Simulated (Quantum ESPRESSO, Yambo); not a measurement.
Related calculations, starting from Diamond (Fd-3m, 2 atoms a cell).

It takes space group Fd-3m (No. 227, cubic). Conventional cell: a = 3.567 Å, b = 3.567 Å, c = 3.567 Å, α = 90.00°, β = 90.00°, γ = 90.00°. C has 4 C at 1.54 Å nearest.

```xyz
2
Lattice="0.0000 1.7834 1.7834 1.7834 0.0000 1.7834 1.7834 1.7834 0.0000" Properties=species:S:1:pos:R:3 pbc="T T T"
C     0.0000    0.0000    0.0000
C     0.8917    0.8917    0.8917
```

The cell and positions come from the Crystallography Open Database and are kept as given unless a step says otherwise.

G0W0 on PBE (6×6×6 mesh, Godby-Needs plasmon pole) with the bands raised and the other setting held. Program: Yambo 5.3.0.

| run | 1000 / bands | G0W0 gap (eV) |
| --- | --- | --- |
| 137 bands, screening to 210.9 eV | 7.299 | 5.513 |
| 66 bands, screening to 210.9 eV | 15.15 | 5.498 |
| 37 bands, screening to 210.9 eV | 27.03 | 5.478 |
| 20 bands, screening to 210.9 eV | 50 | 5.483 |
| 12 bands, screening to 210.9 eV | 83.33 | 5.543 |

Q: Fit the values against 1000 / bands by a straight line and predict the withheld run, 99 bands, screening to 210.9 eV (1000 / bands = 10.1). How good is the prediction?

Least squares: the means are x = 36.56 and y = 5.503 eV; Σ(x − x̄)(y − ȳ) = 1.655 and Σ(x − x̄)² = 3774, so the slope is 0.0004385.

G0W0: 5.487 +0.00044 x eV, with an r.m.s. residual of 0.020 eV. It predicts 5.491 eV; the run gave 5.508 eV, a miss of +0.017 eV, 26 % of the range of the series. The form is too simple for this series: the cheapest rung is not yet where the law holds.

With all rows in place the slope between neighbours lies between -0.001959 and +0.001815, so the series is no line and its intercept is not to be trusted.

Bands and cutoff are coupled, so one setting never gives the basis limit.

Limits: not at the basis limit; coarse k mesh.

Measured cost of this study's runs, whether or not they are used above (PBE, C, 2 atoms, cutoff 74 Ry), all on 4 MPI ranks of Arm Neoverse V1, shared host:

| program | run | k-mesh | bands | wall time |
| --- | --- | --- | --- | --- |
| Quantum ESPRESSO's pw.x | SCF | 10×10×10 | – | 2.1 s |
| Quantum ESPRESSO's pw.x | states at fixed density | 6×6×6 | 137 | 5.1 s |

Each time is that of one step. Some steps read the files of earlier runs, which need not all be listed here.

[Paths, hosts, dates, memory and timing lines, banners, echoed tables and standing remarks are left out of the program output.]

[Logs are printed without paths, hosts, clocks, repeated set-up lines and the standing remarks that a program may print on its own settings, such as how far it seeks lower states.]

[Runs of the session that timed out or met a known fault of the program may be left out.]

[Hosts, paths, dates, database ids (printed as entryN), source tags and the programs' standing remarks are cut or masked in the printed files.]

[This study's Quantum ESPRESSO runs used version 7.5.]
